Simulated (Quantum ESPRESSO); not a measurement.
# GdSe: parallel and opposed starts, part 2 of 3

Does GdSe prefer parallel or opposed moments, or none?

Quantum ESPRESSO 7.5; PBE with U = 6 eV on Gd f (atomic projectors); plane waves with SSSP 1.3 efficiency PBE potentials, no spin-orbit coupling.

So far, absolute magnetization (μB): step 2 (run 1, typed as ferro +) 7.34.

## 3. Start 2: antiferro q=(0,0,1/2) +−

The cell is doubled to 4 atoms to hold this order. The wavevector q is in fractions of the reciprocal vectors of the crystal's primitive cell, as the cells of these inputs are built from it; moments change sign between cells as cos(2π q·R).

Input file pw.in:

```
&CONTROL
  calculation = 'scf'
  prefix = 'pwscf'
  outdir = './tmp'
  pseudo_dir = './pseudo'
  disk_io = 'nowf'
/
&SYSTEM
  ibrav = 0
  celldm(1) = 8
  nat = 4
  ntyp = 3
  ecutwfc = 50
  ecutrho = 400
  nbnd = 33
  occupations = 'smearing'
  smearing = 'fd'
  degauss = 0.00367493
  nspin = 2
  starting_magnetization(1) = 0.3889
  starting_magnetization(2) = -0.3889
  starting_magnetization(3) = 0
/
&ELECTRONS
  conv_thr = 8d-09
  electron_maxstep = 150
  mixing_beta = 0.3
/
ATOMIC_SPECIES
Gd1   157.2500 Gd.paw.z_18.atompaw.wentzcovitch.v1.2.upf
Gd2   157.2500 Gd.paw.z_18.atompaw.wentzcovitch.v1.2.upf
Se     78.9710 Se_pbe_v1.uspp.F.UPF
CELL_PARAMETERS alat
   0.0000000000000    0.6816005915760    0.6816005915760
   0.6816005915760    0.0000000000000    0.6816005915760
   1.3632011831519    1.3632011831519    0.0000000000000
ATOMIC_POSITIONS crystal
Gd1     0.0000000000    0.0000000000    0.0000000000
Gd2     0.0000000000    0.0000000000    0.5000000000
Se      0.5000000000    0.5000000000    0.2500000000
Se      0.5000000000    0.5000000000    0.7500000000
K_POINTS automatic
8 8 4 0 0 0
HUBBARD {atomic}
U Gd1-4f 6.0000
U Gd2-4f 6.0000
```

Launch:

```sh
$ OMP_NUM_THREADS=1 mpirun -n 4 pw.x -nk 4 -in pw.in > pw.out
```

The program printed:

```text
[banner, memory and clock lines left out]
Program PWSCF v.7.5 starts

     file Gd.paw.z_18.atompaw.wentzcovitch.v1.2.upf: wavefunction(s)  6S 0P 5D 0D 4F 0F renormalized
     file Gd.paw.z_18.atompaw.wentzcovitch.v1.2.upf: wavefunction(s)  6S 0P 5D 0D 4F 0F renormalized
     Message from routine setup:
     using ibrav=0 with symmetry is DISCOURAGED, use correct ibrav instead

     bravais-lattice index     =            0
     lattice parameter (alat)  =       8.0000  a.u.
     unit-cell volume          =     648.5147 (a.u.)^3
     number of atoms/cell      =            4
     number of atomic types    =            3
     number of electrons       =        48.00
     number of Kohn-Sham states=           33
     kinetic-energy cutoff     =      50.0000  Ry
     charge density cutoff     =     400.0000  Ry
     scf convergence threshold =      8.0E-09
     mixing beta               =       0.3000
     number of iterations used =            8  plain     mixing
     Exchange-correlation= SLA  PW   PBE  PBE
                           (   1   4   3   4   0   0   0)
     Hubbard projectors: atomic
     Hubbard parameters of DFT+U (Dudarev formulation) in eV:
     U(Gd1-4f) =  6.0000
     U(Gd2-4f) =  6.0000

     Internal variables: lda_plus_u =T, lda_plus_u_kind = 0

     Internal variables: orbital_resolved =F, hub_pot_fix =F, apply_U = F

     celldm(1)=   8.000000  celldm(2)=   0.000000  celldm(3)=   0.000000
     celldm(4)=   0.000000  celldm(5)=   0.000000  celldm(6)=   0.000000

     crystal axes: (cart. coord. in units of alat)
               a(1) = (   0.000000   0.681601   0.681601 )
               a(2) = (   0.681601   0.000000   0.681601 )
               a(3) = (   1.363201   1.363201   0.000000 )

     reciprocal axes: (cart. coord. in units 2 pi/alat)
               b(1) = ( -0.733567  0.733567  0.733567 )
               b(2) = (  0.733567 -0.733567  0.733567 )
               b(3) = (  0.366784  0.366784 -0.366784 )

     PseudoPot. # 1 for Gd read from file:
     Gd.paw.z_18.atompaw.wentzcovitch.v1.2.upf
     Pseudo is Projector augmented-wave + core cor, Zval = 18.0

     PseudoPot. # 2 for Gd read from file:
     Gd.paw.z_18.atompaw.wentzcovitch.v1.2.upf
     Pseudo is Projector augmented-wave + core cor, Zval = 18.0

     PseudoPot. # 3 for Se read from file:
     Se_pbe_v1.uspp.F.UPF
     Pseudo is Ultrasoft + core correction, Zval =  6.0

     atomic species   valence    mass     pseudopotential
     Gd1              18.00   157.25000     Gd( 1.00)
     Gd2              18.00   157.25000     Gd( 1.00)
     Se                6.00    78.97100     Se( 1.00)

     Starting magnetic structure
     atomic species   magnetization
     Gd1             0.389
     Gd2            -0.389
     Se              0.000

     12 Sym. Ops., with inversion, found

   Cartesian axes

     site n.     atom                  positions (alat units)
         1        Gd1    tau(   1) = (   0.0000000   0.0000000   0.0000000  )
         2        Gd2    tau(   2) = (   0.6816006   0.6816006   0.0000000  )
         3        Se     tau(   3) = (   0.6816006   0.6816006   0.6816006  )
         4        Se     tau(   4) = (   1.3632012   1.3632012   0.6816006  )

     number of k points=    35  Fermi-Dirac smearing, width (Ry)=  0.0037
                       cart. coord. in units 2pi/alat
        k(    1) = (   0.0000000   0.0000000   0.0000000), wk =   0.0039062
        k(    2) = (   0.0916959   0.0916959  -0.0916959), wk =   0.0078125
        k(    3) = (  -0.1833919  -0.1833919   0.1833919), wk =   0.0039062
        k(    4) = (   0.0916959  -0.0916959   0.0916959), wk =   0.0234375
        k(    5) = (   0.1833919   0.0000000  -0.0000000), wk =   0.0234375
        [... 30 further k-points ...]

     Dense  grid:    87723 G-vectors     FFT dimensions: (  50,  50, 100)

     Smooth grid:    30879 G-vectors     FFT dimensions: (  36,  36,  72)

     Generating pointlists ...
     new r_m :   0.2812 (alat units)  2.2493 (a.u.) for type    1
     new r_m :   0.2812 (alat units)  2.2493 (a.u.) for type    2
     new r_m :   0.2812 (alat units)  2.2493 (a.u.) for type    3

     Initial potential from superposition of free atoms

     starting charge      47.9895, renormalised to      48.0000

     STARTING HUBBARD OCCUPATIONS:

     =================== HUBBARD OCCUPATIONS ===================
     ------------------------ ATOM    1 ------------------------
     Tr[ns(  1)] (up, down, total) =   7.00000  0.00000  7.00000
     Atomic magnetic moment for atom   1 =   7.00000
     [... lines left out ...]
     ------------------------ ATOM    2 ------------------------
     Tr[ns(  2)] (up, down, total) =   0.00000  7.00000  7.00000
     Atomic magnetic moment for atom   2 =  -7.00000
     [... lines left out ...]
     Number of occupied Hubbard levels =   14.0000

     Atomic wfc used for Hubbard projectors are NOT orthogonalized

     Starting wfcs are   72 randomized atomic wfcs
     Checking if some PAW data can be deallocated...

     Self-consistent Calculation

     iteration #  1     ecut=    50.00 Ry     beta= 0.30
     Davidson diagonalization with overlap
     ethr =  1.00E-02,  avg # of iterations =  2.0

     =================== HUBBARD OCCUPATIONS ===================
     ------------------------ ATOM    1 ------------------------
     Tr[ns(  1)] (up, down, total) =   7.00934  0.06282  7.07216
     Atomic magnetic moment for atom   1 =   6.94652
     [... lines left out ...]
     ------------------------ ATOM    2 ------------------------
     Tr[ns(  2)] (up, down, total) =   0.05419  7.00907  7.06327
     Atomic magnetic moment for atom   2 =  -6.95488
     [... lines left out ...]
     Number of occupied Hubbard levels =   14.1354

     total energy              =   -1455.42571744 Ry
     estimated scf accuracy    <       0.52103023 Ry

     total magnetization       =     0.01 Bohr mag/cell
     absolute magnetization    =    15.39 Bohr mag/cell

     iteration #  2     ecut=    50.00 Ry     beta= 0.30
     Davidson diagonalization with overlap
     ethr =  1.09E-03,  avg # of iterations =  2.1

     total energy              =   -1455.67073887 Ry
     estimated scf accuracy    <       0.25038732 Ry

     total magnetization       =    -0.02 Bohr mag/cell
     absolute magnetization    =    15.35 Bohr mag/cell

     [... further iterations left out ...]

     iteration # 12     ecut=    50.00 Ry     beta= 0.30
     Davidson diagonalization with overlap
     ethr =  1.74E-10,  avg # of iterations =  7.5

     total energy              =   -1455.70115176 Ry
     estimated scf accuracy    <       0.00000002 Ry

     total magnetization       =     0.00 Bohr mag/cell
     absolute magnetization    =    14.80 Bohr mag/cell

     iteration # 13     ecut=    50.00 Ry     beta= 0.30
     Davidson diagonalization with overlap
     ethr =  3.83E-11,  avg # of iterations =  6.0

     Magnetic moment per site  (integrated on atomic sphere of radius R)
     atom   1 (R=0.281)  charge= 15.3752  magn=  7.1227
     atom   2 (R=0.281)  charge= 15.3752  magn= -7.1227
     atom   3 (R=0.281)  charge=  4.8871  magn= -0.0000
     atom   4 (R=0.281)  charge=  4.8871  magn= -0.0000

     End of self-consistent calculation

     =================== HUBBARD OCCUPATIONS ===================
     ------------------------ ATOM    1 ------------------------
     Tr[ns(  1)] (up, down, total) =   7.01033  0.04361  7.05393
     Atomic magnetic moment for atom   1 =   6.96672
     [... lines left out ...]
     ------------------------ ATOM    2 ------------------------
     Tr[ns(  2)] (up, down, total) =   0.04361  7.01033  7.05394
     Atomic magnetic moment for atom   2 =  -6.96672
     [... lines left out ...]
     Number of occupied Hubbard levels =   14.1079

     [... lines left out ...]
     the Fermi energy is    13.3396 ev

!    total energy              =   -1455.70115177 Ry
     estimated scf accuracy    <          1.1E-09 Ry
     smearing contrib. (-TS)   =      -0.00142433 Ry
     internal energy E=F+TS    =   -1455.69972744 Ry

     The total energy is F=E-TS. E is the sum of the following terms:
     one-electron contribution =    -207.20787613 Ry
     hartree contribution      =     135.52121988 Ry
     xc contribution           =    -107.03998478 Ry
     ewald contribution        =    -345.86469575 Ry
     Hubbard energy            =       0.01452282 Ry
     one-center paw contrib.   =    -931.12291348 Ry

     total magnetization       =    -0.00 Bohr mag/cell
     absolute magnetization    =    14.80 Bohr mag/cell

     convergence has been achieved in  13 iterations
```

It took 79 s on 4 MPI ranks of Intel Xeon 6975P-C (Granite Rapids), shared host; peak memory 1.4 GiB.

Spin moment in the atom's sphere by atom:

```csv
atom,spin moment in the atom's sphere (μB)
Gd1,7.12
Gd2,-7.12
Se3,0.00
Se4,0.00
```

This step gave:

* smearing term TS: 0.01938 eV
* magnetization: 0 μB
* absolute magnetization: 14.80 μB
* final state: antiferromagnetic

Spin density in the ac plane at fractional y = 0.000, with atoms of Gd within 0.2 Å of it.

Values in units of 1e0 e/Å³, 24 rows by 14 columns, each cell a mean:
```
 8.7  7.1  3.2  0.6  0.1  0.0  0.0  0.0  0.0  0.0  0.0  0.2  1.8  5.6
 3.3  3.8  2.3  0.6  0.1  0.0  0.0  0.0  0.0  0.0  0.0  0.0  0.2  1.3
 0.4  0.7  0.6  0.2  0.1  0.0  0.0  0.0  0.0  0.0  0.0  0.0  0.0  0.1
 0.0  0.1  0.1  0.1  0.0  0.0  0.0  0.0  0.0  0.0  0.0  0.0  0.0  0.0
 0.0  0.0  0.0  0.0  0.0  0.0  0.0  0.0  0.0  0.0  0.0  0.0  0.0  0.0
 0.0  0.0  0.0  0.0  0.0  0.0  0.0  0.0  0.0  0.0  0.0  0.0  0.0  0.0
 0.0  0.0  0.0  0.0  0.0  0.0  0.0  0.0  0.0  0.0  0.0  0.0  0.0  0.0
 0.0  0.0  0.0  0.0  0.0  0.0  0.0  0.0  0.0  0.0  0.0  0.0  0.0  0.0
-0.1  0.0  0.0  0.0  0.0  0.0  0.0  0.0  0.0  0.0 -0.1 -0.1 -0.2 -0.1
-0.8 -0.2  0.0  0.0  0.0  0.0  0.0  0.0  0.0  0.0 -0.1 -0.7 -1.6 -1.7
-4.8 -1.8 -0.3  0.0  0.0  0.0  0.0  0.0  0.0  0.0 -0.2 -1.5 -4.3 -6.3
-9.8 -5.7 -1.7 -0.2  0.0  0.0  0.0  0.0  0.0  0.0 -0.1 -1.0 -4.4 -9.0
-8.7 -7.1 -3.2 -0.6 -0.1  0.0  0.0  0.0  0.0  0.0  0.0 -0.2 -1.8 -5.6
-3.3 -3.8 -2.3 -0.6 -0.1  0.0  0.0  0.0  0.0  0.0  0.0  0.0 -0.2 -1.3
-0.4 -0.7 -0.6 -0.2 -0.1  0.0  0.0  0.0  0.0  0.0  0.0  0.0  0.0 -0.1
 0.0 -0.1 -0.1 -0.1  0.0  0.0  0.0  0.0  0.0  0.0  0.0  0.0  0.0  0.0
 0.0  0.0  0.0  0.0  0.0  0.0  0.0  0.0  0.0  0.0  0.0  0.0  0.0  0.0
 0.0  0.0  0.0  0.0  0.0  0.0  0.0  0.0  0.0  0.0  0.0  0.0  0.0  0.0
 0.0  0.0  0.0  0.0  0.0  0.0  0.0  0.0  0.0  0.0  0.0  0.0  0.0  0.0
 0.0  0.0  0.0  0.0  0.0  0.0  0.0  0.0  0.0  0.0  0.0  0.0  0.0  0.0
 0.1  0.0  0.0  0.0  0.0  0.0  0.0  0.0  0.0  0.0  0.1  0.1  0.2  0.1
 0.8  0.2  0.0  0.0  0.0  0.0  0.0  0.0  0.0  0.0  0.1  0.7  1.6  1.7
 4.8  1.8  0.3  0.0  0.0  0.0  0.0  0.0  0.0  0.0  0.2  1.5  4.3  6.3
 9.8  5.7  1.7  0.2  0.0  0.0  0.0  0.0  0.0  0.0  0.1  1.0  4.4  9.0
```
Columns run along a (4.1 Å), rows up along c (8.2 Å). Atoms in or near the plane, at fractional coordinates: Gd at (0.00, 0.00), Gd at (0.00, 0.50).

Valence density in the ac plane at fractional y = 0.000, with atoms of Gd within 0.2 Å of it. It is the smooth field of the valence electrons, not physical close to the nuclei.

Ten steps, logarithmic in the rise over the least value, from '0' (0 e/Å³) to '9' (12 e/Å³), each cell a mean:
```
99852000001479
88753100000246
56542100000013
22321000000000
00000000000000
00000000000000
00000000000000
00000000001111
21000000012444
64200000024677
87420000014789
99741000013689
99852000001479
88753100000246
56542100000013
22321000000000
00000000000000
00000000000000
00000000000000
00000000001111
21000000012444
64200000024677
87420000014789
99741000013689
```
Columns run along a (4.1 Å), rows up along c (8.2 Å). Atoms in or near the plane, at fractional coordinates: Gd at (0.00, 0.00), Gd at (0.00, 0.50).

## 4. Run 3, typed as antiferro q=(0,1/2,1/2) +−

This order needs a doubled cell of 4 atoms.

pw.in, as its differences from that of step 3:

```diff
@@ -34,11 +34,11 @@
    0.0000000000000    0.6816005915760    0.6816005915760
-   0.6816005915760    0.0000000000000    0.6816005915760
-   1.3632011831519    1.3632011831519    0.0000000000000
+   1.3632011831519    0.0000000000000    1.3632011831519
+   1.3632011831519    0.6816005915760    0.6816005915760
 ATOMIC_POSITIONS crystal
 Gd1     0.0000000000    0.0000000000    0.0000000000
-Gd2     0.0000000000    0.0000000000    0.5000000000
-Se      0.5000000000    0.5000000000    0.2500000000
-Se      0.5000000000    0.5000000000    0.7500000000
+Gd2     0.0000000000    0.5000000000    0.0000000000
+Se      0.5000000000    0.0000000000    0.5000000000
+Se      0.5000000000    0.5000000000    0.5000000000
 K_POINTS automatic
-8 8 4 0 0 0
+8 4 8 0 0 0
 HUBBARD {atomic}
```

The program printed:

```text
     [... lines left out ...]
Program PWSCF v.7.5 starts
     [... lines left out ...]
     number of atoms/cell      =            4
     [... lines left out ...]
     number of electrons       =        48.00
     number of Kohn-Sham states=           33
     kinetic-energy cutoff     =      50.0000  Ry
     charge density cutoff     =     400.0000  Ry
     scf convergence threshold =      8.0E-09
     [... lines left out ...]
     16 Sym. Ops., with inversion, found
     [... lines left out ...]
     number of k points=    39  Fermi-Dirac smearing, width (Ry)=  0.0037
     [... lines left out ...]
     iteration # 12     ecut=    50.00 Ry     beta= 0.30
     [... lines left out ...]
     Magnetic moment per site  (integrated on atomic sphere of radius R)
     atom   1 (R=0.281)  charge= 15.3719  magn=  7.0748
     atom   2 (R=0.281)  charge= 15.3720  magn= -7.0749
     atom   3 (R=0.281)  charge=  4.8879  magn=  0.0137
     atom   4 (R=0.281)  charge=  4.8879  magn= -0.0137
     [... lines left out ...]
     Tr[ns(  1)] (up, down, total) =   7.01039  0.04256  7.05295
     [... lines left out ...]
     Tr[ns(  2)] (up, down, total) =   0.04256  7.01039  7.05295
     [... lines left out ...]
     the Fermi energy is    13.3528 ev
!    total energy              =   -1455.69790942 Ry
     estimated scf accuracy    <          1.1E-09 Ry
     smearing contrib. (-TS)   =      -0.00153935 Ry
     [... lines left out ...]
     total magnetization       =    -0.00 Bohr mag/cell
     absolute magnetization    =    14.52 Bohr mag/cell
     convergence has been achieved in  12 iterations
```

The job ended after 1.7 min (4 MPI ranks; peak memory 1.6 GiB; 6.7 min of CPU time).

[end of part 2 of 3]

[Logs and program files are shortened in this print: banners, set-up blocks, solver, clock and traceback lines can be left out without a mark of their own.]

[Logs are printed without paths, hosts, clocks, repeated set-up lines and the standing remarks that a program may print on its own settings, such as how far it seeks lower states.]

[Hosts, paths, dates, database ids (printed as entryN), source tags and the programs' standing remarks are cut or masked in the printed files.]

[Where a cell is said to come from a database of computed structures, the database is the Materials Project.]
